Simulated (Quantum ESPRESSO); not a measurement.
# CaO (Lime): faulty phonon inputs

Wanted: the program's answer to mistakes in the inputs for CaO (Lime).

Method: DFT LDA, scalar-relativistic, plane waves, PseudoDojo norm-conserving pseudopotentials, in Quantum ESPRESSO 7.5.

**1. Starting point**

Symmetry: Fm-3m, No. 225, cubic system. The conventional cell has a = 4.704 Å, b = 4.704 Å, c = 4.704 Å, α = 90.00°, β = 90.00°, γ = 90.00°. Nearest to Ca lie 6 O at 2.35 Å. O has 6 Ca at 2.35 Å nearest. Farther neighbours and most contacts between anions are not listed.

Structure file:

```cif
data_structure
_symmetry_space_group_name_H-M 'P 1'
_symmetry_Int_Tables_number 1
_cell_length_a 3.3263
_cell_length_b 3.3263
_cell_length_c 3.3263
_cell_angle_alpha 60.000
_cell_angle_beta 60.000
_cell_angle_gamma 60.000
_cell_volume 26.02
loop_
_atom_site_label
_atom_site_type_symbol
_atom_site_fract_x
_atom_site_fract_y
_atom_site_fract_z
_atom_site_occupancy
Ca1 Ca 0.00000 0.00000 0.00000 1
O2 O 0.50000 0.50000 0.50000 1
```

**2. Self-consistent run for the response**

The response is built on this ground state, so it is converged far tighter than an energy would need. With a gap, occupations are fixed, which also allows the response to an electric field.

scf.in reads:

```
 &control
    calculation='scf',
    prefix='x',
    outdir='./tmp',
    pseudo_dir='./pseudo',
    tprnfor=.true.,
    tstress=.true.,
 /
 &system
    ibrav=2,
    celldm(1)=8.88950587,
    nat=2,
    ntyp=2,
    ecutwfc=84.0,
    occupations='fixed',
    nbnd=10,
 /
 &electrons
    conv_thr=1.0d-12,
    mixing_beta=0.7,
    electron_maxstep=100,
 /
ATOMIC_SPECIES
 Ca     40.0780  Ca.upf
 O      15.9990  O.upf
ATOMIC_POSITIONS crystal
 Ca     0.000000000   0.000000000   0.000000000
 O      0.500000000   0.500000000   0.500000000
K_POINTS automatic
 8 8 8 0 0 0
```

The run is started by

```
$ OMP_NUM_THREADS=1 mpirun -n 4 pw.x -nk 4 -in scf.in > scf.out
```

What it wrote:

```text
[banners, grids, parts of the stress and lines that vanish by symmetry left out]
Program PWSCF v.7.5
     bravais-lattice index     =            2
     lattice parameter (alat)  =       8.8895  a.u.
[...]
kinetic-energy cutoff     =      84.0000  Ry
     charge density cutoff     =     336.0000  Ry
     scf convergence threshold =      1.0E-12
[...]
Exchange-correlation= SLA  PW   NOGX NOGC
                           (   1   4   0   0   0   0   0)
[...]
48 Sym. Ops., with inversion, found
[...]
number of k points=    29
[...]
End of self-consistent calculation
[...]
highest occupied, lowest unoccupied level (ev):     8.1262   11.5807
!    total energy              =    -110.66728575 Ry
[...]
convergence has been achieved in  14 iterations
[...]
atom    1 type  1   force =     0.00000000    0.00000000    0.00000000
     atom    2 type  2   force =     0.00000000    0.00000000    0.00000000
     Total force =     0.000000     Total SCF correction =     0.000000
[...]
total   stress  (Ry/bohr**3)                   (kbar)     P=       -0.28
[...]
XML data file, charge density, pseudopotentials, collected wavefunctions

   JOB DONE.
```

Elapsed: 6.7 s, on 4 MPI ranks of Arm Neoverse V1, shared host.

Read from the output:

* volume per atom: 13.01 Å³
* pressure: -0.02800 GPa
* gap on the k-mesh: 3.454 eV

The cell stands at -0.028 GPa, close enough for phonons.

**3. Linear response on the mesh**

Linear response treats each wavevector in the unit cell, with no supercell; the 4×4×4 mesh fixes the range of the force constants to be had.

ph.in reads:

```
phonons
 &inputph
    prefix='x',
    outdir='./tmp',
    fildyn='x.dyn',
    tr2_ph=1.0d-18,
    epsil=.true.,
    ldisp=.true.,
    nq1=4,
    nq2=4,
    nq3=4,
 /
```

The run is started by

```
$ OMP_NUM_THREADS=1 mpirun -n 4 ph.x -nk 4 -in ph.in > ph.out
```

What it wrote:

```text
[banners, grids, parts of the stress and lines that vanish by symmetry left out]
[banner, memory and clock lines left out]
Program PHONON v.7.5

[...]
Exchange-correlation= PW
                           (   1   4   0   0   0   0   0)
[...]
(   8 q-points):
[...]
kinetic-energy cut-off    =      84.0000  Ry
     charge density cut-off    =     336.0000  Ry
     convergence threshold     =      1.0E-18
[...]
Exchange-correlation= PW
                           (   1   4   0   0   0   0   0)
[...]
q = (   0.0000000   0.0000000   0.0000000 )
     49 Sym.Ops. (with q -> -q+G )
     G cutoff =  672.5658  (  18197 G-vectors)     FFT grid: ( 40, 40, 40)
     number of k points=    29
[...]
Mode symmetry, O_h (m-3m)  point group:
[...]
Dielectric constant
[...]
End of electric fields calculation
          Dielectric constant in cartesian axis
          (       3.869319635      -0.000000000       0.000000000 )
          (       0.000000000       3.869319635       0.000000000 )
          (       0.000000000      -0.000000000       3.869319635 )
          Effective charges (d Force / dE) in cartesian axis without acoustic sum rule applied (asr)
           atom    1  Ca    Mean Z*:        2.37862
      Ex  (        2.37862       -0.00000        0.00000 )
      Ey  (       -0.00000        2.37862       -0.00000 )
      Ez  (       -0.00000       -0.00000        2.37862 )
           atom    2  O     Mean Z*:       -2.37852
      Ex  (       -2.37852       -0.00000       -0.00000 )
      Ey  (       -0.00000       -2.37852       -0.00000 )
      Ez  (       -0.00000        0.00000       -2.37852 )
          Effective charges Sum: Mean:        0.00009
[...]
Effective charges (d Force / dE) in cartesian axis with asr applied:
           atom    1  Ca    Mean Z*:        2.37857
[...]
atom    2  O     Mean Z*:       -2.37857
[...]
Representation #   1 modes #   1   2   3
[...]
End of self-consistent calculation
     Convergence has been achieved
     Representation #   2 modes #   4   5   6
[...]
End of self-consistent calculation
     Convergence has been achieved
[...]
Dielectric constant in cartesian axis
          (       3.869319635      -0.000000000       0.000000000 )
          (       0.000000000       3.869319635       0.000000000 )
          (       0.000000000      -0.000000000       3.869319635 )
          Effective charges (d Force / dE) in cartesian axis without acoustic sum rule applied (asr)
           atom    1  Ca    Mean Z*:        2.37862
      Ex  (        2.37862       -0.00000        0.00000 )
      Ey  (       -0.00000        2.37862       -0.00000 )
      Ez  (       -0.00000       -0.00000        2.37862 )
           atom    2  O     Mean Z*:       -2.37852
      Ex  (       -2.37852       -0.00000       -0.00000 )
      Ey  (       -0.00000       -2.37852       -0.00000 )
      Ez  (       -0.00000        0.00000       -2.37852 )
          Effective charges Sum: Mean:        0.00009
[...]
Effective charges (d Force / dE) in cartesian axis with asr applied:
           atom    1  Ca    Mean Z*:        2.37857
[...]
atom    2  O     Mean Z*:       -2.37857
[...]
Effective charges (d P / du) in cartesian axis
[...]
q = (    0.000000000   0.000000000   0.000000000 )
[...]
freq (    1) =       0.046107 [THz] =       1.537971 [cm-1]
     freq (    2) =       0.046107 [THz] =       1.537971 [cm-1]
     freq (    3) =       0.046107 [THz] =       1.537971 [cm-1]
     freq (    4) =       8.721570 [THz] =     290.920245 [cm-1]
     freq (    5) =       8.721570 [THz] =     290.920245 [cm-1]
     freq (    6) =       8.721570 [THz] =     290.920245 [cm-1]
[...]
Mode symmetry, O_h (m-3m)  point group:
     freq (   1-   3) =          1.5  [cm-1]   --> T_1u G_15  G_4- I
     freq (   4-   6) =        290.9  [cm-1]   --> T_1u G_15  G_4- I
[...]
Mode symmetry, C_3v (3m)   point group:
[...]
Representation #   1 mode #   1
[...]
End of self-consistent calculation
     Convergence has been achieved
     Representation #   2 mode #   2
[...]
End of self-consistent calculation
     Convergence has been achieved
     Representation #   3 modes #   3   4
[...]
Convergence has been achieved
     Representation #   4 modes #   5   6
[...]
Convergence has been achieved
[...]
q = (   -0.250000000   0.250000000  -0.250000000 )
[...]
freq (    1) =       4.108210 [THz] =     137.035127 [cm-1]
     freq (    2) =       4.108210 [THz] =     137.035127 [cm-1]
     freq (    3) =       7.150735 [THz] =     238.522832 [cm-1]
     freq (    4) =       9.268404 [THz] =     309.160672 [cm-1]
     freq (    5) =       9.268404 [THz] =     309.160672 [cm-1]
     freq (    6) =      16.380257 [THz] =     546.386546 [cm-1]
[...]
Mode symmetry, C_3v (3m)   point group:
     freq (   1-   2) =        137.0  [cm-1]   --> E    L_3
     freq (   3-   3) =        238.5  [cm-1]   --> A_1  L_1
     freq (   4-   5) =        309.2  [cm-1]   --> E    L_3
     freq (   6-   6) =        546.4  [cm-1]   --> A_1  L_1
[...]
Mode symmetry, D_3d (-3m)  point group:
[...]
Representation #   1 mode #   1
[...]
Convergence has been achieved
     Representation #   2 modes #   2   3
[...]
Convergence has been achieved
     Representation #   3 mode #   4
[...]
Convergence has been achieved
     Representation #   4 modes #   5   6
[...]
Convergence has been achieved
[...]
q = (    0.500000000  -0.500000000   0.500000000 )
[...]
freq (    1) =       5.686112 [THz] =     189.668292 [cm-1]
     freq (    2) =       5.686112 [THz] =     189.668292 [cm-1]
[...]
Mode symmetry, D_3d (-3m)  point group:
     freq (   1-   2) =        189.7  [cm-1]   --> E_u  L_3'
     freq (   3-   4) =        324.7  [cm-1]   --> E_g  L_3
     freq (   5-   5) =        383.9  [cm-1]   --> A_2u L_2'
     freq (   6-   6) =        487.4  [cm-1]   --> A_1g L_1
[...]
Mode symmetry, C_4v (4mm)  point group:
[...]
Convergence has been achieved
[...]
Convergence has been achieved
[...]
Convergence has been achieved
[...]
Convergence has been achieved
[...]
q = (    0.000000000   0.500000000   0.000000000 )
[...]
Mode symmetry, C_4v (4mm)  point group:
     freq (   1-   2) =        147.0  [cm-1]   --> E    G_5 D_5
     freq (   3-   3) =        248.1  [cm-1]   --> A_1  G_1 D_1
     freq (   4-   5) =        307.3  [cm-1]   --> E    G_5 D_5
     freq (   6-   6) =        499.1  [cm-1]   --> A_1  G_1 D_1
[...]
Mode symmetry, C_s (m)     point group:
[...]
q = (    0.750000000  -0.250000000   0.750000000 )
[...]
Mode symmetry, C_s (m)     point group:
     freq (   1-   1) =        200.1  [cm-1]   --> A''
     freq (   2-   2) =        236.6  [cm-1]   --> A'
     freq (   3-   3) =        318.4  [cm-1]   --> A''
     freq (   4-   4) =        320.3  [cm-1]   --> A'
     freq (   5-   5) =        342.4  [cm-1]   --> A'
     freq (   6-   6) =        439.7  [cm-1]   --> A'
[...]
Mode symmetry, C_2v (mm2)  point group:
[...]
q = (    0.500000000   0.000000000   0.500000000 )
[...]
Mode symmetry, C_2v (mm2)  point group:
     freq (   1-   1) =        187.2  [cm-1]   --> B_1  D_3  S_3
     freq (   2-   2) =        226.6  [cm-1]   --> B_2  D_4  S_4
     freq (   3-   3) =        307.7  [cm-1]   --> A_1  D_1  S_1
     freq (   4-   4) =        323.8  [cm-1]   --> B_1  D_3  S_3
     freq (   5-   5) =        332.5  [cm-1]   --> B_2  D_4  S_4
     freq (   6-   6) =        479.6  [cm-1]   --> A_1  D_1  S_1
[...]
Mode symmetry, D_4h(4/mmm) point group:
[...]
Convergence has been achieved
[...]
Convergence has been achieved
[...]
Convergence has been achieved
[...]
Convergence has been achieved
[...]
q = (    0.000000000  -1.000000000   0.000000000 )
[...]
freq (    5) =       9.431085 [THz] =     314.587149 [cm-1]
     freq (    6) =      11.796551 [THz] =     393.490593 [cm-1]
[...]
Mode symmetry, D_4h(4/mmm) point group:
     freq (   1-   2) =        205.3  [cm-1]   --> E_u  X_5' M_5'
     freq (   3-   3) =        312.0  [cm-1]   --> A_2u X_4' M_4'
     freq (   4-   5) =        314.6  [cm-1]   --> E_u  X_5' M_5'
     freq (   6-   6) =        393.5  [cm-1]   --> A_2u X_4' M_4'
[...]
Mode symmetry, D_2d (-42m) point group:
[...]
Representation #   1 mode #   1
[...]
Convergence has been achieved
     Representation #   2 mode #   2
[...]
Convergence has been achieved
     Representation #   3 modes #   3   4
[...]
End of self-consistent calculation
     Convergence has been achieved
     Representation #   4 modes #   5   6
[...]
End of self-consistent calculation
     Convergence has been achieved
[...]
q = (   -0.500000000  -1.000000000   0.000000000 )
[...]
freq (    1) =       7.533973 [THz] =     251.306299 [cm-1]
     freq (    2) =       8.277391 [THz] =     276.104052 [cm-1]
     freq (    3) =       8.277391 [THz] =     276.104052 [cm-1]
     freq (    4) =      10.590068 [THz] =     353.246651 [cm-1]
     freq (    5) =      10.590068 [THz] =     353.246651 [cm-1]
     freq (    6) =      11.188639 [THz] =     373.212835 [cm-1]
[...]
Mode symmetry, D_2d (-42m) point group:
     freq (   1-   1) =        251.3  [cm-1]   --> B_2  X_3  W_2
     freq (   2-   3) =        276.1  [cm-1]   --> E    X_5  W_3
     freq (   4-   5) =        353.2  [cm-1]   --> E    X_5  W_3
     freq (   6-   6) =        373.2  [cm-1]   --> A_1  X_1  W_1
```

Elapsed: 33 min, on 4 MPI ranks.

Numbers from this step:

* miss of the charge sum rule: 1.00e-4 e
* largest acoustic frequency at the zone centre before the sum rule: 1.54 cm⁻¹
* highest optical zone-centre mode (no LO-TO term): 290.9 cm⁻¹
* lowest optical zone-centre mode: 290.9 cm⁻¹
* mean high-frequency dielectric constant: 3.869
* largest Born charge in size (third of the trace): 2.379 e
* lowest mode on the q mesh (acoustic ones at the zone centre apart): 137.0 cm⁻¹

Frequencies (cm⁻¹) at each irreducible wavevector; negative means imaginary. Frequencies by wavevector:

| q (fractions) | star | mode 1 | mode 2 | mode 3 | mode 4 | mode 5 | mode 6 |
| --- | --- | --- | --- | --- | --- | --- | --- |
| 0 0 0 | 1 | 1.54 | 1.54 | 1.54 | 290.9 | 290.9 | 290.9 |
| 0 0 0.25 | 8 | 137 | 137 | 238.5 | 309.2 | 309.2 | 546.4 |
| 0 0 -0.5 | 4 | 189.7 | 189.7 | 324.7 | 324.7 | 383.9 | 487.4 |
| 0 0.25 0.25 | 6 | 147 | 147 | 248.1 | 307.3 | 307.3 | 499.1 |
| 0 0.25 -0.5 | 24 | 200.1 | 236.6 | 318.4 | 320.4 | 342.4 | 439.7 |
| 0 0.25 -0.25 | 12 | 187.2 | 226.6 | 307.7 | 323.8 | 332.5 | 479.6 |
| 0 -0.5 -0.5 | 3 | 205.3 | 205.3 | 312 | 314.6 | 314.6 | 393.5 |
| 0.25 -0.5 -0.25 | 6 | 251.3 | 276.1 | 276.1 | 353.2 | 353.2 | 373.2 |

Born charge (rows field, columns displacement), before the sum rule (e), principal values of the symmetric part by kind of site:

| atom | atoms with these values | low | middle | high | mean |
| --- | --- | --- | --- | --- | --- |
| Ca1 | 1 | 2.38 | 2.38 | 2.38 | 2.38 |
| O2 | 1 | -2.38 | -2.38 | -2.38 | -2.38 |

In full for Ca1:

```
2.38 0.00 0.00
0.00 2.38 0.00
0.00 0.00 2.38
```

High-frequency dielectric tensor:

```
3.87 0.00 0.00
0.00 3.87 0.00
0.00 0.00 3.87
```

The acoustic modes at Γ come out as far as 1.5 cm⁻¹ from zero, where they should vanish, a small numerical error; the Born charges miss their sum rule by 1.0e-4 e, which is good.

**4. Ground state: a wrong count of atoms**

A fault is put into the input on purpose.

scf.in, as its differences from that of step 2:

```diff
@@ -11,3 +11,3 @@
     celldm(1)=8.88950587,
-    nat=2,
+    nat=3,
     ntyp=2,
@@ -18,5 +18,5 @@
  &electrons
-    conv_thr=1.0d-12,
+    conv_thr=1.0d-10,
     mixing_beta=0.7,
-    electron_maxstep=100,
+    electron_maxstep=60,
  /
```

The run is started by

```
$ OMP_NUM_THREADS=1 mpirun -n 4 pw.x -nk 4 -in scf.in > scf.out
```

What it wrote:

```text
[banner, memory and clock lines left out]
Program PWSCF v.7.5

 %%%%%%%%%%%%%%%%%%%%%%%%%%%%%%%%%%%%%%%%%%%%%%%%%%%%%%%%%%%%%%%%%%%%%%%%%%%%%%
     Error in routine read_cards (3):
     wrong number of columns in ATOMIC_POSITIONS
 %%%%%%%%%%%%%%%%%%%%%%%%%%%%%%%%%%%%%%%%%%%%%%%%%%%%%%%%%%%%%%%%%%%%%%%%%%%%%%

     stopping ...
```

It took 0.5 s on 4 MPI ranks.

The program refused the input: “Error in routine read_cards (3): wrong number of columns in ATOMIC_POSITIONS”.

The fault: a wrong count of atoms.

The count has to match the list of positions.

**5. Summary of results**

```json
{
  "A wrong count of atoms (pw.x)": "refused: Error in routine read_cards (3): wrong number of columns in ATOMIC_POSITIONS"
}
```

**Reading.** An error message ends the chain for a wrong count of atoms.

[Host names and launcher messages were left out of these logs when they were recorded.]

[Logs are printed without paths, hosts, clocks, repeated set-up lines and the standing remarks that a program may print on its own settings, such as how far it seeks lower states.]

[Hosts, paths, dates, database ids (printed as entryN), source tags and the programs' standing remarks are cut or masked in the printed files.]
